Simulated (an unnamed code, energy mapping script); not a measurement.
# KTiS2: energy mapping under PBE+U (3 eV), part 2 of 3

How strongly do the moments of KTiS2 couple under PBE+U (3 eV)? The plan is to run several orders and fit a Heisenberg model.

PBE with U = 3 eV on Ti d, ortho-atomic projectors; plane waves, U on orthogonalised atomic orbitals unless named otherwise, collinear spin, no spin–orbit coupling.

So far. Step 4 (Order 1: parallel, cell A of 8 atoms): The run ends ferromagnetic.

## (5) Order 2: compensated +−, cell A of 8 atoms

This order reverses 4 of the 6 neighbours at 3.65 Å, 4 of the 6 neighbours at 6.32 Å and 0 of the 6 neighbours at 7.30 Å, counted for an average magnetic atom.

Input file input.yaml:

```yaml
crystal:
  lattice:
    - [-3.650064444, 0.0, 0.0]
    - [0.0, 6.322097068, 0.0]
    - [1.825032222, -1.053682845, -7.37177871]
  atoms:
    - { symbol: K, position: [0.7725035, 0.5908345, 0.545007] }
    - { symbol: K, position: [0.2725035, 0.0908345, 0.545007] }
    - { symbol: Ti, position: [0.5197985, 0.5065995, 0.039597], spin: 1.0 }
    - { symbol: Ti, position: [0.0197985, 0.0065995, 0.039597], spin: -1.0 }
    - { symbol: S, position: [0.426718, 0.808906, 0.853436] }
    - { symbol: S, position: [0.926718, 0.308906, 0.853436] }
    - { symbol: S, position: [0.1139815, 0.7046605, 0.227963] }
    - { symbol: S, position: [0.6139815, 0.2046605, 0.227963] }
magnetization:
  spin_polarized: true
kpoints:
  mp_grid: { grid: [7, 4, 7] }
hamiltonian:
  xc: pbe
  hubbard:
    sites:
      - { species: Ti, l: d, u_eff: 3.0 }
      - { site: 2, l: d, u_eff: 3.0, starting_ns: [{ spin: up, occupation_matrix: ti2_major }, { spin: down, occupation_matrix: ti2_minor }] }
      - { site: 3, l: d, u_eff: 3.0, starting_ns: [{ spin: up, occupation_matrix: ti2_minor }, { spin: down, occupation_matrix: ti2_major }] }
    projectors: ortho-atomic
    occupation_matrices:
      ti2_major:
        matrix:
          - [0.962, 0.0, 0.0, 0.0, 0.0]
          - [0.0, 0.232, 0.0, 0.0, 0.099]
          - [0.0, 0.0, 0.232, 0.099, 0.0]
          - [0.0, 0.0, 0.099, 0.18, 0.0]
          - [0.0, 0.099, 0.0, 0.0, 0.18]
      ti2_minor:
        matrix:
          - [0.058, 0.0, 0.0, 0.0, 0.0]
          - [0.0, 0.193, 0.0, 0.0, 0.091]
          - [0.0, 0.0, 0.193, 0.091, 0.0]
          - [0.0, 0.0, 0.091, 0.152, 0.0]
          - [0.0, 0.091, 0.0, 0.0, 0.152]
scf:
  occupations: { method: fermi_dirac, width: 0.05 }
output:
  eigenvalues: true
  write_density: true
  write_potential: true
  elf: true
  volumetric_format: npy
```

Started as:

```bash
$ dft run input.yaml --threads 4 --pin off --max-ram 8192MiB --backend cpu --events-out ev --progress --plain --runs-dir out
```

Numbers of over 12 decimals in the logs are rounded to 6 here.

The program printed:

```text
[...]
Crystal: 8 atoms, lattice volume = 170.112 Å³
Basis set: ecut = 420 eV, 3331 PW (Γ)
Bands: 42, of which v1, the nominal top of the filled ones, is band 33 counted from 1 (32 counted from 0)
Symmetry: 2 space group operations
[...]
k-points: 60 of 196 (time reversal used)
[...]
Starting moments: Σ|m| = 2 μB on 2 of 8 sites
Starting magnetic order: antiferromagnet; a translation exchanges its spin sublattices: spin-degenerate at every k-point
[...]
the translation (0.5, 0.5, 0) carries every atom to within crystal.symmetry.tolerance of an atom of its element with the starting moment reversed, but both spin channels are solved: the dense FFT box has an odd point count along it
SCF iter   1: F=—  HF=-11692.282026 eV  |F-HF|=—  |Δ(HF+E_count)|=         —  Δρ=3.22e-2 (↑3.22e-2 ↓3.22e-2)  dr2=1.70e1  dr2_m=3.90e-1  M=0.000 μB ∫|m|=1.863 μB  β_m=0.30  ethr=3.10e-3  ⟨swp⟩=8.5  Hψ=25227  notcnv=0  defer=7
[...]
SCF iter  23: F=-11689.437694 eV  HF=-11689.437694 eV  |F-HF|=1.92e-9  |Δ(HF+E_count)|=   1.16e-8  Δρ=7.81e-7 (↑7.81e-7 ↓7.78e-7)  dr2=8.64e-10  dr2_m=5.51e-10  M=0.000 μB ∫|m|=2.159 μB  ethr=4.90e-11  ⟨swp⟩=1.0  Hψ=14447  notcnv=0
SCF 1 converged in 23 iterations: F = -11689.437694 eV  dr2 = 8.64e-10
[...]
SCF converged after 23 iterations
an eigenvalue changed by more than its tolerance at an iteration that met the thresholds in force, so the SCF went on 1 time: the last check found none over its tolerance
Magnetization: 0.0000 μB (33.0000 up, 33.0000 down)
Absolute magnetization: 2.1546 μB (∫|ρ↑−ρ↓|, with the PAW one-centre terms)
[...]
Per-site moments (μB) at R_I (Å): [(0.000918615, 1.278788), (-0.000918483, 1.278788), (0.809143, 1.037362), (-0.809143, 1.037362), (0.00442968, 1.037362), (-0.0044291, 1.037362), (-0.00586923, 1.041036), (0.00586944, 1.041036)]
Free energy (F): -11689.437694 eV
[...]
Internal energy: -11689.437694 eV  (E = F + TS)
E sigma→0 (E₀):  -11689.437694 eV
Fermi energy:    8.197397 eV
[...]
--- Specified on-site occupations, and those of the state reported ---
  electrons in the specified blocks: 5.0680 specified, 5.0653 found
[...]
--- Band table (eV; the first three rows and the last of 120) ---
  k-point 0 ↑: bands = [... 29 lower, 6.3860, 6.8689, 7.0545, 7.0653, 9.2393, 9.4010, 9.6220, 9.9635, ... 5 higher]
  k-point 1 ↑: bands = [... 29 lower, 6.1815, 6.9247, 7.0563, 7.0672, 9.2469, 9.3993, 9.6198, 9.9598, ... 5 higher]
  k-point 2 ↑: bands = [... 29 lower, 5.8061, 6.9723, 7.0605, 7.0715, 9.2553, 9.3954, 9.6073, 9.9513, ... 5 higher]
  k-point 59 ↓: bands = [... 29 lower, 5.5078, 5.7743, 5.8008, 6.9144, 9.0739, 9.4186, 9.9205, 10.0284, ... 5 higher]
Occupation matrices written to <dir>
```

The job ended after 58 s (4 threads of Arm Neoverse V2, shared host; peak memory 0.99 GiB).

Spin moment in the sphere by atom:

```csv
atom,spin moment in the sphere (μB)
K1,0.001
K2,-0.001
Ti3,0.809
Ti4,-0.809
S5,0.004
S6,-0.004
S7,-0.006
S8,0.006
```

The run ends antiferromagnetic, 4.07 meV a magnetic atom above the parallel order of its cell.

Spin density in the ab plane at fractional z = 0.040, with atoms of Ti within 0.2 Å of it.

Ten even steps from '0' (-0.76 e/Å³) to '9' (0.75 e/Å³), each cell a mean:
```
12344445444432
33344445544443
44444455544444
44444455554444
44445555555444
44555555555554
55555555555555
55555555555555
55555555555555
55555666665555
55555678766555
55556789976555
55555678766555
55555566665555
55555555555555
55555555555555
55555555555555
44555555555554
44444555555444
44444455554444
44444455544444
33344445444443
12334445444432
00234445444321
```
Columns run along a (3.7 Å), rows up along b (6.3 Å). Atoms in or near the plane, at fractional coordinates: Ti at (0.52, 0.51), Ti at (0.02, 0.01).

ELF in the ab plane at fractional z = 0.040, with atoms of Ti within 0.2 Å of it. It is the smooth field of the valence electrons, not physical close to the nuclei.

Ten even steps from '_' (0.04) to '@' (0.66), each cell a mean:
```
==**@@**....::::::....++@@%%
@@@@%%--..::======::..::##@@
**++--....--++++++==::..::==
______..::==++**++==--..____
::::....::==++++++==::....::
====--::::--======--::::::--
++++==::::............::--++
**++==::..__......__..::==++
++++==::..::++**++::....--++
==--::..::##@@@@@@%%==..::--
::::....++@@##==**@@##....::
::......**@@==__::@@%%::....
::::....==@@##==**@@##....::
====--..::**@@@@@@%%--..::--
++++==::..::++**++--....--++
****==::..__________..::==++
++++==::....::::::....::==++
====--::::::--====--::::--==
........::--++++++==--::....
....__..::==++**++==--..__..
**++--....--++++++==::..::==
@@@@%%--..::--==--::..::##@@
--**@@**....::::::....++@@##
__::@@##::....::::....**@@++
```
Columns run along a (3.7 Å), rows up along b (6.3 Å). Atoms in or near the plane, at fractional coordinates: Ti at (0.52, 0.51), Ti at (0.02, 0.01).

## (6) Run 3 (parallel; cell B, 12 atoms)

The parallel order again, as the reference for this cell.

Input file input.yaml:

```yaml
crystal:
  lattice:
    - [-3.650064444, 0.0, 0.0]
    - [-1.825032222, 1.053682845, 7.37177871]
    - [-1.825032222, 9.483145602, 0.0]
  atoms:
    - { symbol: K, position: [0.908892, 0.454993, 0.727223] }
    - { symbol: K, position: [0.242225333, 0.454993, 0.060556333] }
    - { symbol: K, position: [0.575558667, 0.454993, 0.393889667] }
    - { symbol: Ti, position: [0.684265333, 0.960403, 0.671066333], spin: 1.0 }
    - { symbol: Ti, position: [0.017598667, 0.960403, 0.004399667], spin: 1.0 }
    - { symbol: Ti, position: [0.350932, 0.960403, 0.337733], spin: 1.0 }
    - { symbol: S, position: [0.490416, 0.146564, 0.872604] }
    - { symbol: S, position: [0.823749333, 0.146564, 0.205937333] }
    - { symbol: S, position: [0.157082667, 0.146564, 0.539270667] }
    - { symbol: S, position: [0.212428, 0.772037, 0.803107] }
    - { symbol: S, position: [0.545761333, 0.772037, 0.136440333] }
    - { symbol: S, position: [0.879094667, 0.772037, 0.469773667] }
magnetization:
  spin_polarized: true
kpoints:
  mp_grid: { grid: [7, 7, 7] }
hamiltonian:
  xc: pbe
  hubbard:
    sites:
      - { species: Ti, l: d, u_eff: 3.0 }
      - { site: 3, l: d, u_eff: 3.0, starting_ns: [{ spin: up, occupation_matrix: ti2_major }, { spin: down, occupation_matrix: ti2_minor }] }
      - { site: 4, l: d, u_eff: 3.0, starting_ns: [{ spin: up, occupation_matrix: ti2_major }, { spin: down, occupation_matrix: ti2_minor }] }
      - { site: 5, l: d, u_eff: 3.0, starting_ns: [{ spin: up, occupation_matrix: ti2_major }, { spin: down, occupation_matrix: ti2_minor }] }
    projectors: ortho-atomic
    occupation_matrices:
      ti2_major:
        matrix:
          - [0.962, 0.0, 0.0, 0.0, 0.0]
          - [0.0, 0.232, 0.0, 0.0, 0.099]
          - [0.0, 0.0, 0.232, 0.099, 0.0]
          - [0.0, 0.0, 0.099, 0.18, 0.0]
          - [0.0, 0.099, 0.0, 0.0, 0.18]
      ti2_minor:
        matrix:
          - [0.058, 0.0, 0.0, 0.0, 0.0]
          - [0.0, 0.193, 0.0, 0.0, 0.091]
          - [0.0, 0.0, 0.193, 0.091, 0.0]
          - [0.0, 0.0, 0.091, 0.152, 0.0]
          - [0.0, 0.091, 0.0, 0.0, 0.152]
scf:
  occupations: { method: fermi_dirac, width: 0.05 }
output:
  eigenvalues: true
```

The program printed:

```text
[...]
Crystal: 12 atoms, lattice volume = 255.167 Å³
Basis set: ecut = 420 eV, 4981 PW (Γ)
Bands: 63, of which v1, the nominal top of the filled ones, is band 50 counted from 1 (49 counted from 0)
Symmetry: 6 space group operations
[...]
k-points: 100 of 343 (time reversal used)
[...]
Starting moments: Σ|m| = 3 μB on 3 of 12 sites
[...]
k-point 0 ↑: bands = [... 46 lower, 6.9478, 7.0748, 7.0748, 7.1015, 7.1015, 9.2005, 9.2005, 9.3013, ... 9 higher]
  k-point 1 ↑: bands = [... 46 lower, 6.7578, 7.0099, 7.0278, 7.1310, 7.1759, 9.2185, 9.2429, 9.2885, ... 9 higher]
  k-point 2 ↑: bands = [... 46 lower, 6.4772, 6.9019, 6.9220, 7.1811, 7.2215, 9.2502, 9.2825, 9.3297, ... 9 higher]
  k-point 99 ↓: bands = [... 46 lower, 5.7927, 5.7927, 9.3887, 9.3887, 10.1377, 10.2418, 10.2418, 10.2469, ... 9 higher]
Occupation matrices written to <dir>
[key lines of the parts left out:]
SCF converged after 13 iterations
Magnetization: 3.0000 μB (51.0000 up, 48.0000 down)
Free energy (F): -17534.168752 eV
Fermi energy:    8.341041 eV
```

Elapsed: 2.1 min, on 4 threads; peak memory 2.6 GiB.

The run ends ferromagnetic. For each magnetic atom its energy differs from the parallel run of the first cell by 0.00 meV, an error that one common reference would have brought in.

## (7) Run 4 (uncompensated ++−; cell B, 12 atoms)

This order reverses 2.67 of the 6 neighbours at 3.65 Å, 4 of the 6 neighbours at 6.32 Å and 2.67 of the 6 neighbours at 7.30 Å, counted for an average magnetic atom.

input.yaml: that of step 6 with these lines changed.

```diff
@@ -11,3 +11,3 @@
     - { symbol: Ti, position: [0.017598667, 0.960403, 0.004399667], spin: 1.0 }
-    - { symbol: Ti, position: [0.350932, 0.960403, 0.337733], spin: 1.0 }
+    - { symbol: Ti, position: [0.350932, 0.960403, 0.337733], spin: -1.0 }
     - { symbol: S, position: [0.490416, 0.146564, 0.872604] }
@@ -29,3 +29,3 @@
       - { site: 4, l: d, u_eff: 3.0, starting_ns: [{ spin: up, occupation_matrix: ti2_major }, { spin: down, occupation_matrix: ti2_minor }] }
-      - { site: 5, l: d, u_eff: 3.0, starting_ns: [{ spin: up, occupation_matrix: ti2_major }, { spin: down, occupation_matrix: ti2_minor }] }
+      - { site: 5, l: d, u_eff: 3.0, starting_ns: [{ spin: up, occupation_matrix: ti2_minor }, { spin: down, occupation_matrix: ti2_major }] }
     projectors: ortho-atomic
```

The program printed:

```text
[...]
Crystal: 12 atoms, lattice volume = 255.167 Å³
Basis set: ecut = 420 eV, 4981 PW (Γ)
Bands: 63, of which v1, the nominal top of the filled ones, is band 50 counted from 1 (49 counted from 0)
Symmetry: 2 space group operations
[...]
k-points: 100 of 343 (time reversal used)
[...]
Starting moments: Σ|m| = 3 μB on 3 of 12 sites
[...]
k-point 0 ↑: bands = [... 46 lower, 6.9878, 7.0487, 7.0614, 7.0680, 9.1951, 9.3293, 9.3662, 9.5980, ... 9 higher]
  k-point 1 ↑: bands = [... 46 lower, 6.8124, 7.0235, 7.0249, 7.1130, 9.2153, 9.3643, 9.3648, 9.6090, ... 9 higher]
  k-point 2 ↑: bands = [... 46 lower, 6.4845, 6.9032, 6.9795, 7.1573, 9.2582, 9.3579, 9.4510, 9.6238, ... 9 higher]
  k-point 99 ↓: bands = [... 46 lower, 5.7836, 5.7905, 6.9787, 9.1691, 9.3747, 9.7654, 9.9688, 10.1810, ... 9 higher]
Occupation matrices written to <dir>
[key lines of the parts left out:]
SCF converged after 27 iterations
Magnetization: 1.0000 μB (50.0000 up, 49.0000 down)
Free energy (F): -17534.159868 eV
Fermi energy:    8.286048 eV
```

Wall time 4.2 min (4 threads); peak memory 2.7 GiB; 16 min of CPU time.

The run ends ferrimagnetic, 2.96 meV a magnetic atom above the parallel order of its cell.

## (8) Order 5: parallel, cell C of 12 atoms

A new cell needs its own zero of energy.

This run holds the same structure in another cell (a 3.650 → 6.322 Å, b 7.667 → 6.322 Å, c 9.657 → 7.667 Å, α 79.6 → 82.1°, β 79.1 → 74.0°, γ 76.2 → 60.0°).

Input file input.yaml:

```yaml
crystal:
  lattice:
    - [-5.475096666, -3.161048534, 0.0]
    - [-5.475096666, 3.161048534, 0.0]
    - [-1.825032222, -1.053682845, -7.37177871]
  atoms:
    - { symbol: K, position: [0.484997667, 0.666666667, 0.545007] }
    - { symbol: K, position: [0.151664333, 0.333333333, 0.545007] }
    - { symbol: K, position: [0.818331, 0.0, 0.545007] }
    - { symbol: Ti, position: [0.653467667, 0.666666667, 0.039597], spin: 1.0 }
    - { symbol: Ti, position: [0.320134333, 0.333333333, 0.039597], spin: 1.0 }
    - { symbol: Ti, position: [0.986801, 0.0, 0.039597], spin: 1.0 }
    - { symbol: S, position: [0.048854667, 0.666666667, 0.853436] }
    - { symbol: S, position: [0.715521333, 0.333333333, 0.853436] }
    - { symbol: S, position: [0.382188, 0.0, 0.853436] }
    - { symbol: S, position: [0.257345667, 0.666666667, 0.227963] }
    - { symbol: S, position: [0.924012333, 0.333333333, 0.227963] }
    - { symbol: S, position: [0.590679, 0.0, 0.227963] }
magnetization:
  spin_polarized: true
kpoints:
  mp_grid: { grid: [5, 5, 4] }
hamiltonian:
  xc: pbe
  hubbard:
    sites:
      - { species: Ti, l: d, u_eff: 3.0 }
      - { site: 3, l: d, u_eff: 3.0, starting_ns: [{ spin: up, occupation_matrix: ti2_major }, { spin: down, occupation_matrix: ti2_minor }] }
      - { site: 4, l: d, u_eff: 3.0, starting_ns: [{ spin: up, occupation_matrix: ti2_major }, { spin: down, occupation_matrix: ti2_minor }] }
      - { site: 5, l: d, u_eff: 3.0, starting_ns: [{ spin: up, occupation_matrix: ti2_major }, { spin: down, occupation_matrix: ti2_minor }] }
    projectors: ortho-atomic
    occupation_matrices:
      ti2_major:
        matrix:
          - [0.962, 0.0, 0.0, 0.0, 0.0]
          - [0.0, 0.232, 0.0, 0.0, 0.099]
          - [0.0, 0.0, 0.232, 0.099, 0.0]
          - [0.0, 0.0, 0.099, 0.18, 0.0]
          - [0.0, 0.099, 0.0, 0.0, 0.18]
      ti2_minor:
        matrix:
          - [0.058, 0.0, 0.0, 0.0, 0.0]
          - [0.0, 0.193, 0.0, 0.0, 0.091]
          - [0.0, 0.0, 0.193, 0.091, 0.0]
          - [0.0, 0.0, 0.091, 0.152, 0.0]
          - [0.0, 0.091, 0.0, 0.0, 0.152]
scf:
  occupations: { method: fermi_dirac, width: 0.05 }
output:
  eigenvalues: true
```

The program printed:

```text
[...]
Crystal: 12 atoms, lattice volume = 255.167 Å³
Basis set: ecut = 420 eV, 5003 PW (Γ)
Bands: 63, of which v1, the nominal top of the filled ones, is band 50 counted from 1 (49 counted from 0)
Symmetry: 6 space group operations
[...]
k-points: 33 of 100 (time reversal used)
[...]
Starting moments: Σ|m| = 3 μB on 3 of 12 sites
[...]
k-point 0 ↑: bands = [... 46 lower, 6.7053, 6.7053, 6.9479, 7.0747, 7.0747, 9.2007, 9.2007, 9.6384, ... 9 higher]
  k-point 1 ↑: bands = [... 46 lower, 6.7053, 6.7053, 7.0798, 7.0798, 7.1995, 9.1967, 9.1967, 9.6384, ... 9 higher]
  k-point 2 ↑: bands = [... 46 lower, 6.7053, 6.7053, 7.0849, 7.0849, 7.3184, 9.1930, 9.1930, 9.6384, ... 9 higher]
  k-point 32 ↓: bands = [... 46 lower, 6.0516, 6.1534, 9.3620, 9.5338, 9.6092, 10.1734, 10.1850, 10.2602, ... 9 higher]
Occupation matrices written to <dir>
[key lines of the parts left out:]
SCF converged after 19 iterations
Magnetization: 3.0000 μB (51.0000 up, 48.0000 down)
Free energy (F): -17534.169285 eV
Fermi energy:    8.344482 eV
```

Elapsed: 56 s, on 4 threads; peak memory 1.3 GiB.

The run ends ferromagnetic. For each magnetic atom its energy differs from the parallel run of the first cell by -0.17 meV, an error that one common reference would have brought in.

## (9) Order 6: uncompensated ++−, cell C of 12 atoms

This order reverses 4 of the 6 neighbours at 3.65 Å, 0 of the 6 neighbours at 6.32 Å and 4 of the 6 neighbours at 7.30 Å, counted for an average magnetic atom.

input.yaml: that of step 8 with these lines changed.

```diff
@@ -11,3 +11,3 @@
     - { symbol: Ti, position: [0.320134333, 0.333333333, 0.039597], spin: 1.0 }
-    - { symbol: Ti, position: [0.986801, 0.0, 0.039597], spin: 1.0 }
+    - { symbol: Ti, position: [0.986801, 0.0, 0.039597], spin: -1.0 }
     - { symbol: S, position: [0.048854667, 0.666666667, 0.853436] }
@@ -29,3 +29,3 @@
       - { site: 4, l: d, u_eff: 3.0, starting_ns: [{ spin: up, occupation_matrix: ti2_major }, { spin: down, occupation_matrix: ti2_minor }] }
-      - { site: 5, l: d, u_eff: 3.0, starting_ns: [{ spin: up, occupation_matrix: ti2_major }, { spin: down, occupation_matrix: ti2_minor }] }
+      - { site: 5, l: d, u_eff: 3.0, starting_ns: [{ spin: up, occupation_matrix: ti2_minor }, { spin: down, occupation_matrix: ti2_major }] }
     projectors: ortho-atomic
```

The program printed:

```text
[...]
Crystal: 12 atoms, lattice volume = 255.167 Å³
Basis set: ecut = 420 eV, 5003 PW (Γ)
Bands: 63, of which v1, the nominal top of the filled ones, is band 50 counted from 1 (49 counted from 0)
Symmetry: 2 space group operations
[...]
k-points: 33 of 100 (time reversal used)
[...]
Starting moments: Σ|m| = 3 μB on 3 of 12 sites
[...]
k-point 0 ↑: bands = [... 46 lower, 6.6990, 6.8893, 7.0643, 7.0643, 9.3259, 9.3283, 9.6496, 9.7108, ... 9 higher]
  k-point 1 ↑: bands = [... 46 lower, 6.6990, 7.0694, 7.0694, 7.0711, 9.3229, 9.3230, 9.6779, 9.6780, ... 9 higher]
  k-point 2 ↑: bands = [... 46 lower, 6.6990, 7.0744, 7.0744, 7.1483, 9.3180, 9.3206, 9.6498, 9.7107, ... 9 higher]
  k-point 32 ↓: bands = [... 46 lower, 6.0343, 6.1348, 7.1641, 9.1794, 9.3124, 9.7220, 9.9374, 9.9509, ... 9 higher]
Occupation matrices written to <dir>
[key lines of the parts left out:]
SCF converged after 14 iterations
Magnetization: 1.0000 μB (50.0000 up, 49.0000 down)
Free energy (F): -17534.157327 eV
Fermi energy:    8.228505 eV
```

The job ended after 43 s (4 threads; peak memory 1.3 GiB).

The run ends ferrimagnetic, 3.99 meV a magnetic atom above the parallel order of its cell.

(Continued in part 3 of 3.)

[Logs and program files are shortened in this print: banners, set-up blocks, solver, clock and traceback lines can be left out without a mark of their own.]

[Logs are printed without paths, hosts, clocks, repeated set-up lines and the standing remarks that a program may print on its own settings, such as how far it seeks lower states.]

[Hosts, paths, dates, database ids (printed as entryN), source tags and the programs' standing remarks are cut or masked in the printed files.]

[Where a cell is said to come from a database of computed structures, the database is the Materials Project.]
